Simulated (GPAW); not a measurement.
# O K edges of 6 compounds: what sets the onset?

Does the rising O K edge follow the band gap or the bond length? All spectra come from one set-up (GPAW, PBE (with +U on some cations), full core hole (charged cell), supercells with 5.9 to 6.9 Å between holes, Gaussian full width 0.9 eV up to 4 eV, rising linearly to 3.5 eV at 25 eV).

The database entry behind the starting cell differs from later determinations by our own check (about 0.5 % short), so it need not match the best structure at ambient conditions.

## 1. The compounds, by rising edge

| crystal | nearest neighbours | gap on the mesh (eV) | own zero (eV) | rising edge (eV) | area from −2 to 6 eV about the zero | first maximum above the zero (eV) |
| --- | --- | --- | --- | --- | --- | --- |
| BaTiO3 (Pm-3m) | 2 Ti at 2.00 Å | 2.34 | 529.1 | 529.8 | 6.3 | 1.4 |
| ZrO2 (Cubic zirconia, Fm-3m) | 4 Zr at 2.20 Å | 3.36 | 530.6 | 530.6 | 8.0 | 0.6 |
| NiO (Fm-3m) | 6 Ni at 2.09 Å | 3.24 | 530.2 | 531.9 | 7.1 | 2.3 |
| Ga2O3 (C2/m) | 2 Ga at 1.83 Å and 1 Ga at 1.94 Å | 2.40 | 529.9 | 532.2 | 7.2 | 3.8 |
| Li2O (Fm-3m) | 8 Li at 2.00 Å | 5.06 | 531.2 | 532.3 | 5.9 | 2.3 |
| MgO (Periclase, Fm-3m) | 6 Mg at 2.11 Å | 4.74 | 531.2 | 533.8 | 7.6 | 4.7 |

The rising edge is where the scaled intensity first reaches 0.6 (total-energy differences plus the lowest empty eigenvalue of the charged cell, less 8.9 eV, the free-atom term for the hole's spin; none where the hole was spin-polarised). Curves have a mean of 1 over their first 20 eV.

The spectra, energy from 529.1 eV:

```
E (eV)  BaTiO3  ZrO2   NiO  Ga2O3  Li2O   MgO
  -2.0    0.00  0.00  0.00   0.00  0.00  0.00
  -0.5    0.01  0.00  0.00   0.00  0.00  0.00
   1.0    1.11  0.04  0.00   0.01  0.00  0.00
   2.5    0.82  1.22  0.36   0.24  0.12  0.04
   4.0    1.10  0.70  1.11   1.92  1.98  0.29
   5.5    1.43  2.56  1.66   1.81  1.43  1.61
   7.0    1.22  0.72  2.14   1.83  0.17  2.67
   8.5    0.34  0.71  2.45   1.38  1.92  2.88
  10.0    0.77  0.33  2.05   1.52  3.54  1.27
  11.5    1.72  0.71  0.53   1.20  0.81  0.25
  13.0    1.14  1.44  0.26   0.56  0.17  0.30
  14.5    1.15  1.33  0.75   0.53  0.26  1.01
  16.0    0.90  1.03  0.71   0.57  0.43  1.04
  17.5    0.94  0.89  0.43   0.62  0.40  0.58
  19.0    0.65  0.77  0.30   0.60  0.72  0.45
  20.5    0.40  0.61  0.26   0.64  0.98  0.47
  22.0    0.41  0.79  0.33   0.73  0.98  0.53
  23.5    0.46  1.10  0.41   0.86  1.27  0.93
  25.0    0.54  1.06  0.44   0.86  0.89  1.42
  26.5    0.63  0.69  0.67   0.69  0.47  1.34
  28.0    0.79  0.48  1.27   0.66  0.39  0.80
  29.5    1.00  0.47  1.73   0.74  0.44  0.45
```

## 2. Reading

The rising edge spans 4.0 eV, from BaTiO3 (Pm-3m) to MgO (Periclase, Fm-3m). Its correlation with the gap is moderate (r = +0.66, slope +0.80 eV per eV), and that with the nearest distance weak (r = -0.09). The zeros themselves follow the gap with a slope of +0.65 (r = +0.92). The curves also reach 0.6 at different heights above their zeros (0.0 to 2.6 eV), depending on how much absorber p character the lowest empty bands hold. Predicting each rising edge from a line through the other rows misses by 1.4 eV on average, against 1.2 eV for the others' mean, so the gap is little or no better a guide than the mean. Farthest from the straight line in the gap is Ga2O3 (C2/m) (+1.3 eV). With 6 compounds this is a sample, not a law.

The hole lies in one spin channel, while the script sums the empty states of both and takes the lower zero; where the two channels are split, this blurs and shifts the curve. The spins start antiferromagnetically in a simple order, which needn't be the measured one; gap and edge can depend on it. Lifetime broadening is put in by hand, and intensities beyond about 20 eV depend on it. Meshes are coarse enough for small ripples in BaTiO3 (Pm-3m), ZrO2 (Cubic zirconia, Fm-3m), NiO (Fm-3m), Ga2O3 (C2/m), Li2O (Fm-3m) and MgO (Periclase, Fm-3m). Some cells keep the holes under 6.5 Å apart, so shapes are probably not fully converged. Ga2O3 (C2/m) has several inequivalent sites of the absorber; only the listed one is shown, while a measurement adds them all. The structures are entries of the Crystallography Open Database, used as given.

Wall times in the study that this comes from, which may hold more runs than are used here (GPAW, cutoff 500 eV), on shared hosts:

| run | level | formula | atoms | k-mesh | spectrum's k-mesh | empty bands | core hole | hardware | runs | wall time |
| --- | --- | --- | --- | --- | --- | --- | --- | --- | --- | --- |
| SCF | PBE | Li2O | 3 to 24 | 4×4×4 to 9×9×9 | – | – | – | 4 MPI ranks of Arm Neoverse V2 | 3 | 3.2 to 17 s each |
| core-level spectrum | PBE | Li2O | 24 | 4×4×4 | 4×4×4 | 119 | FCH | 4 MPI ranks of Arm Neoverse V2 | 1 | 61 s |
| SCF | PBE+U, spin-polarised | NiO | 4 to 16 | 3×3×3 to 10×10×10 | – | – | – | 2 MPI ranks of Intel Xeon 6975P-C (Granite Rapids) | 2 | 76 s to 2.1 min each |
| core-level spectrum | PBE+U, spin-polarised | NiO | 16 | 3×3×3 | 4×4×4 | 129 | FCH | 2 MPI ranks of Intel Xeon 6975P-C (Granite Rapids) | 1 | 4.5 min |
| SCF | PBE | Ga2O3 | 10 to 30 | 3×3×3 to 8×8×5 | – | – | – | 4 MPI ranks of Arm Neoverse V1 | 2 | 92 s to 2 min each |
| core-level spectrum | PBE | Ga2O3 | 30 | 3×3×3 | 4×3×3 | 189 | FCH | 4 MPI ranks of Arm Neoverse V1 | 1 | 7.2 min |
| SCF | PBE | ZrO2 | 3 to 18 | 3×4×4 to 8×8×8 | – | – | – | 4 MPI ranks of Intel Xeon Platinum 8559C (Emerald Rapids) | 6 | 5.6 s to 2.3 min each |
| core-level spectrum | PBE | ZrO2 | 18 | 3×4×4 | 4×5×5 | 149 | FCH | 4 MPI ranks of Intel Xeon Platinum 8559C (Emerald Rapids) | 1 | 4 min |
| SCF | PBE+U | BaTiO3 | 5 to 20 | 3×3×3 to 6×6×6 | – | – | – | 4 MPI ranks of Arm Neoverse V2 | 2 | 13 to 50 s each |
| core-level spectrum | PBE+U | BaTiO3 | 20 | 3×3×3 | 3×3×3 | 176 | FCH | 4 MPI ranks of Arm Neoverse V2 | 1 | 2.6 min |
| SCF | PBE | MgO | 2 to 16 | 4×4×4 to 10×10×10 | – | – | – | 1 thread of Arm Neoverse V2 | 2 | 5.1 to 72 s each |
| core-level spectrum | PBE | MgO | 16 | 4×4×4 | 5×5×5 | 92 | FCH | 1 thread of Arm Neoverse V2 | 1 | 3.7 min |

[Logs are printed without paths, hosts, clocks, repeated set-up lines and the standing remarks that a program may print on its own settings, such as how far it seeks lower states.]

[Hosts, paths, dates, database ids (printed as entryN), source tags and the programs' standing remarks are cut or masked in the printed files.]
